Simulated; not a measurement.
## Charge trapping in glassy CaAl2Si6O16 (125 atoms)

Does an extra electron or hole in glassy CaAl2Si6O16 (125 atoms) stay spread out, or do the atoms trap it?

Method: Kohn-Sham DFT, PBEsol, PAW (set soft_2), plane waves.

**1. The structure**

The cell holds 125 atoms: 10 Al, 5 Ca, 80 O and 30 Si. Cell: a = 11.674 Å, b = 11.674 Å, c = 11.674 Å, α = 90.0°, β = 90.0°, γ = 90.0°. 125 atoms (10 Al, 5 Ca, 80 O, 30 Si) placed at random at 2.61 g/cm³, melted at 4500 K for 20 ps at fixed volume with the Morse and Coulomb pair potential with partial charges (Pedone, Malavasi, Menziani, Cormack and Segre, J. Phys. Chem. B 110, 11780 (2006)). Quenched from 4500 K to 300 K at 20 K/ps and fixed volume, held 20 ps at zero pressure.

Limits known from the start: The quench rate of 20 K/ps is many orders above laboratory rates, so the cell is likely richer in defects and strain than a real sample. The starting topology of bonds comes from the classical model, and needn't be the one that DFT or experiment would give. The Brillouin zone is sampled at Γ only, in a cell whose shortest periodic width is 12 Å.

**2. Single point at the start**

A single point comes first, to see the forces before anything moves.

Contents of input.yaml:

```yaml
crystal:
  lattice:
    - [11.67372, 0.0, 0.0]
    - [0.0, 11.67372, 0.0]
    - [0.0, 0.0, 11.67372]
  atoms:
    - { symbol: Al, position: [0.1826, 0.21184, 0.50786] }
    - { symbol: Al, position: [0.33773, 0.00444, 0.5048] }
    - { symbol: Al, position: [0.06442, 0.45975, 0.18232] }
    - { symbol: Al, position: [0.66146, 0.33506, 0.83753] }
    - { symbol: Al, position: [0.78599, 0.11186, 0.22347] }
    - { symbol: Al, position: [0.23949, 0.78061, 0.41831] }
    - { symbol: Al, position: [0.41762, 0.74112, 0.65266] }
    - { symbol: Al, position: [0.6232, 0.37942, 0.41025] }
    - { symbol: Al, position: [0.37112, 0.52326, 0.53193] }
    - { symbol: Al, position: [0.96803, 0.06887, 0.51149] }
    - { symbol: Ca, position: [0.98806, 0.79039, 0.35547] }
    - { symbol: Ca, position: [0.15838, 0.06828, 0.03112] }
    - { symbol: Ca, position: [0.21504, 0.1547, 0.75376] }
    - { symbol: Ca, position: [0.07003, 0.66362, 0.01324] }
    - { symbol: Ca, position: [0.52544, 0.11995, 0.37384] }
    - { symbol: O, position: [0.17517, 0.93753, 0.76116] }
    - { symbol: O, position: [0.13613, 0.10258, 0.23613] }
    - { symbol: O, position: [0.30756, 0.72095, 0.30436] }
    - { symbol: O, position: [0.16487, 0.56519, 0.17994] }
    - { symbol: O, position: [0.57827, 0.4312, 0.12763] }
    - { symbol: O, position: [0.23492, 0.08753, 0.57195] }
    - { symbol: O, position: [0.93766, 0.50183, 0.26065] }
    - { symbol: O, position: [0.83298, 0.85761, 0.95915] }
    - { symbol: O, position: [0.90625, 0.97401, 0.40735] }
    - { symbol: O, position: [0.67468, 0.57056, 0.84666] }
    - { symbol: O, position: [0.32079, 0.85142, 0.52376] }
    - { symbol: O, position: [0.02851, 0.97642, 0.60418] }
    - { symbol: O, position: [0.7572, 0.81527, 0.72585] }
    - { symbol: O, position: [0.31507, 0.32027, 0.20687] }
    - { symbol: O, position: [0.48844, 0.31242, 0.35654] }
    - { symbol: O, position: [0.87602, 0.66752, 0.84071] }
    - { symbol: O, position: [0.76804, 0.83332, 0.31] }
    [... 87 atom lines left out ...]
    - { symbol: Si, position: [0.35368, 0.3485, 0.34099] }
    - { symbol: Si, position: [0.5905, 0.85798, 0.00702] }
    - { symbol: Si, position: [0.19728, 0.42213, 0.88008] }
    - { symbol: Si, position: [0.03835, 0.20249, 0.28677] }
    - { symbol: Si, position: [0.55514, 0.63351, 0.85851] }
    - { symbol: Si, position: [0.03942, 0.39939, 0.65912] }
kpoints:
  mp_grid: { grid: [1, 1, 1] }
hamiltonian:
  xc: pbesol
scf:
  occupations: { method: fixed }
output:
  forces: true
```

Run with:

```
$ dft run input.yaml --threads 4 --pin off --max-ram 8192MiB --backend cpu --events-out ev --progress --plain --runs-dir out
```

Numbers of over 12 decimals in the logs are rounded to 6 here.

The program printed:

```text
[...]
Pseudopotentials: kind: paw
Pseudopotential: Al, paw, valence charge 3, recommended cutoff 420 eV (normal), Al.paw
Pseudopotential: Ca, paw, valence charge 10, recommended cutoff 420 eV (normal), Ca.paw
Pseudopotential: O, paw, valence charge 6, recommended cutoff 420 eV (normal), O.paw
Pseudopotential: Si, paw, valence charge 4, recommended cutoff 420 eV (normal), Si.paw
[...]
Crystal: 125 atoms, lattice volume = 1590.845 Å³
Basis set: ecut = 420 eV, 31103 PW (Γ), exchange–correlation on 160×160×160 points (8 copies of the dense FFT grid, shifted against one another)
Bands: 465, of which v1, the nominal top of the filled ones, is band 340 counted from 1 (339 counted from 0)
Symmetry: 1 space group operations
Space group: P1 (ITA 1), of the structure as read, at distance tolerance 1.2e-4 Å
k-points: 1
[...]
Initial density: superposition of atomic densities (neutral atoms: chi_scale 0, normalization atom), corrected by the library's trained network
Initial wavefunctions: pseudopotential atomic-orbital guess
[...]
SCF iter   1: F=—  HF=-77865.628826 eV  |F-HF|=—  |Δ(HF+E_count)|=         —  Δρ=1.22e-2  dr2=1.90e0  ethr=1.77e-3  ⟨swp⟩=6.0  Hψ=1647  notcnv=0  defer=123
preconditioner: auto → Resta (q_TF=auto, 2.368 Å⁻¹)  ε∞=3.2  [insulator: Δε(μ)=3.265 eV  Ē_g=16.245 eV  n_scr=364 (ndim 8)  ℏωp=24.1 eV  f_vac=0.110  ε∞_Penn≈3.2]
SCF iter   2: F=—  HF=-77865.097839 eV  |F-HF|=—  |Δ(HF+E_count)|=   5.31e-1  Δρ=2.14e-3  dr2=4.88e-2  ethr=2.80e-4  ⟨swp⟩=2.0  Hψ=722  notcnv=0  defer=123
SCF iter   3: F=—  HF=-77865.095547 eV  |F-HF|=—  |Δ(HF+E_count)|=   2.29e-3  Δρ=9.44e-4  dr2=1.55e-2  ethr=7.17e-6  ⟨swp⟩=4.0  Hψ=597  notcnv=0  defer=104
automatic band count: iteration 3 solves 446 bands in place of 465: the levels show a gap, and the empty bands left out lie too high to hold charge; the band table lists the bands solved (type scf.n_extra_bands for more)
SCF iter   4: F=—  HF=-77865.097405 eV  |F-HF|=—  |Δ(HF+E_count)|=   1.86e-3  Δρ=7.42e-4  dr2=7.78e-3  ethr=2.28e-6  ⟨swp⟩=3.0  Hψ=595  notcnv=0  defer=104
SCF iter   5: F=—  HF=-77865.096326 eV  |F-HF|=—  |Δ(HF+E_count)|=   1.08e-3  Δρ=1.23e-4  dr2=3.25e-4  ethr=1.14e-6  ⟨swp⟩=2.0  Hψ=594  notcnv=0  defer=104
[...]
SCF iter   9: F=—  HF=-77865.096225 eV  |F-HF|=—  |Δ(HF+E_count)|=   8.36e-7  Δρ=3.60e-6  dr2=2.26e-7  ethr=2.54e-10  ⟨swp⟩=3.0  Hψ=593  notcnv=0  defer=104
SCF iter  10: F=-77865.096225 eV  HF=-77865.096225 eV  |F-HF|=5.77e-8  |Δ(HF+E_count)|=   2.60e-7  Δρ=1.28e-6  dr2=3.63e-8  ethr=1.47e-11  ⟨swp⟩=4.0  Hψ=1376  notcnv=0
SCF 1 converged in 10 iterations: F = -77865.096225 eV  dr2 = 3.63e-8
[...]
SCF converged after 10 iterations
Free energy (F): -77865.096225 eV
Harris-Foulkes:  -77865.096225 eV  (|F-HF|=5.77e-8)
Internal energy: -77865.096225 eV  (E = F + TS)
E sigma→0 (E₀):  -77865.096225 eV
Fermi energy:    4.477855 eV
--- Per-component energies (eV) ---
[...]
Σ components = -77865.096225   (vs F -77865.096225, Δ=0.00e0)
--- Forces (eV/Å), atoms counted from 1 ---
  atom   1  Al     0.16003035     1.15170363    -0.64763503
  atom   2  Al    -0.47300962    -1.67133984     2.68543208
  atom   3  Al    -1.68359455    -1.89543154     1.20271341
  atom   4  Al     4.22327045    -2.84196610    -0.65840657
[...]
atom 125  Si     2.41465072    -1.43481214     2.10584357
  max |Σ_I F_I| component: 1.31e-4 eV/Å
```

It took 22 s on 4 threads of Arm Neoverse V1, shared host; peak memory 2 GiB; 79 s of CPU time.

The r.m.s. force at the start is 1.3 eV/Å.

**3. Relaxation**

With the cell held, the atoms are moved downhill towards a nearby minimum.

Contents of input.yaml:

```yaml
crystal:
  lattice:
    - [11.67372, 0.0, 0.0]
    - [0.0, 11.67372, 0.0]
    - [0.0, 0.0, 11.67372]
  atoms:
    [... the 125 atom lines of step 2 ...]
kpoints:
  mp_grid: { grid: [1, 1, 1] }
hamiltonian:
  xc: pbesol
scf:
  occupations: { method: fixed }
output:
  forces: true
relax:
  f_tol: 0.05
  max_steps: 120
```

The program printed:

```text
[...]
Crystal: 125 atoms, lattice volume = 1590.845 Å³
Basis set: ecut = 420 eV, 31103 PW (Γ), exchange–correlation on 160×160×160 points (8 copies of the dense FFT grid, shifted against one another)
Bands: 465, of which v1, the nominal top of the filled ones, is band 340 counted from 1 (339 counted from 0)
Symmetry: 1 space group operations
[...]
k-points: 1
[...]
SCF iter   1: F=—  HF=-77865.628829 eV  |F-HF|=—  |Δ(HF+E_count)|=         —  Δρ=1.22e-2  dr2=1.90e0  ethr=1.77e-3  ⟨swp⟩=6.0  Hψ=1647  notcnv=0  defer=123
[...]
SCF iter   7: F=-77865.096223 eV  HF=-77865.096216 eV  |F-HF|=7.03e-6  |Δ(HF+E_count)|=   7.70e-6  Δρ=1.81e-5  dr2=6.04e-6  ethr=9.19e-9  ⟨swp⟩=4.0  Hψ=1366  notcnv=0
SCF 1 converged in 7 iterations: F = -77865.096223 eV  dr2 = 6.04e-6
[...]
relax step   1: F+E_penalty+E_count = -77865.09622300 eV  Δ(F+E_penalty+E_count) = +0.000e0 eV  max|allowed force component| = 5.080e0 eV/Å  Δτ_max = 0.0000 Å  (7 SCF iters, dr2 threshold 6.25e-5 eV, accepted)
[... from here on, the SCF cycles and remarks between the steps are left out ...]
relax step   2: F+E_penalty+E_count = -77869.87981055 eV  Δ(F+E_penalty+E_count) = -4.784e0 eV  max|allowed force component| = 2.629e0 eV/Å  Δτ_max = 0.1675 Å  (7 SCF iters, dr2 threshold 1.00e-4 eV, accepted)
relax step   3: F+E_penalty+E_count = -77873.47603805 eV  Δ(F+E_penalty+E_count) = -3.596e0 eV  max|allowed force component| = 6.751e-1 eV/Å  Δτ_max = 0.2000 Å  (7 SCF iters, dr2 threshold 1.00e-4 eV, accepted)
relax step   4: F+E_penalty+E_count = -77873.80449500 eV  Δ(F+E_penalty+E_count) = -3.285e-1 eV  max|allowed force component| = 7.525e-1 eV/Å  Δτ_max = 0.2000 Å  (7 SCF iters, dr2 threshold 3.01e-5 eV, accepted)
relax step   5: F+E_penalty+E_count = -77874.05935460 eV  Δ(F+E_penalty+E_count) = -2.549e-1 eV  max|allowed force component| = 4.343e-1 eV/Å  Δτ_max = 0.2000 Å  (7 SCF iters, dr2 threshold 3.74e-5 eV, accepted)
relax step   6: F+E_penalty+E_count = -77873.92917982 eV  Δ(F+E_penalty+E_count) = +1.302e-1 eV  max|allowed force component| = 1.027e0 eV/Å  Δτ_max = 0.2000 Å  (7 SCF iters, dr2 threshold 6.28e-5 eV, rejected (line search))
relax step   7: F+E_penalty+E_count = -77874.13860878 eV  Δ(F+E_penalty+E_count) = -7.925e-2 eV  max|allowed force component| = 1.792e-1 eV/Å  Δτ_max = 0.1000 Å  (10 SCF iters, accepted)
relax step   8: F+E_penalty+E_count = -77874.13438967 eV  Δ(F+E_penalty+E_count) = +4.219e-3 eV  max|allowed force component| = 2.756e-1 eV/Å  Δτ_max = 0.1000 Å  (7 SCF iters, dr2 threshold 5.47e-6 eV, rejected (line search))
relax step   9: F+E_penalty+E_count = -77874.17181955 eV  Δ(F+E_penalty+E_count) = -3.321e-2 eV  max|allowed force component| = 3.983e-2 eV/Å  Δτ_max = 0.0500 Å  (9 SCF iters, accepted)
SCF converged after 9 iterations
Free energy (F): -77874.171820 eV
[...]
Internal energy: -77874.171820 eV  (E = F + TS)
E sigma→0 (E₀):  -77874.171820 eV
Fermi energy:    4.019858 eV
[...]
Σ components = -77874.171820   (vs F -77874.171820, Δ=0.00e0)
--- Forces (eV/Å), atoms counted from 1 ---
  atom   1  Al    -0.00253293    -0.00987543    -0.02098665
  atom   2  Al     0.01533346     0.01580615    -0.02603305
  atom   3  Al    -0.00467652    -0.00092644     0.00036169
  atom   4  Al    -0.01657694     0.01729692    -0.00152579
[...]
atom 125  Si     0.01672054    -0.00678903     0.00297740
  max |Σ_I F_I| component: 9.85e-5 eV/Å
--- Relaxed structure (9 steps of the walk, 7 accepted, 0 SCFs on fresh bases) ---
  F+E_penalty+E_count = -77874.17181955 eV   max|allowed force component| = 3.983e-2 eV/Å
  atoms:
    - { symbol: Al, position: [0.193957, 0.214227, 0.496843] }
    - { symbol: Al, position: [0.325371, -0.00710781, 0.522570] }
    - { symbol: Al, position: [0.060641, 0.446824, 0.185631] }
    - { symbol: Al, position: [0.644899, 0.307608, 0.820410] }
[...]
- { symbol: Si, position: [0.053694, 0.395095, 0.658820] }
```

It took 2.7 min on 4 threads; peak memory 2 GiB; 9.9 min of CPU time.

The relaxation converged after 9 steps, 9.08 eV below its start, with a largest force component of 0.040 eV/Å.

(Continued in part 2 of 4.)

[Logs are printed without paths, hosts, clocks, repeated set-up lines and the standing remarks that a program may print on its own settings, such as how far it seeks lower states.]

[Hosts, paths, dates, database ids (printed as entryN), source tags and the programs' standing remarks are cut or masked in the printed files.]
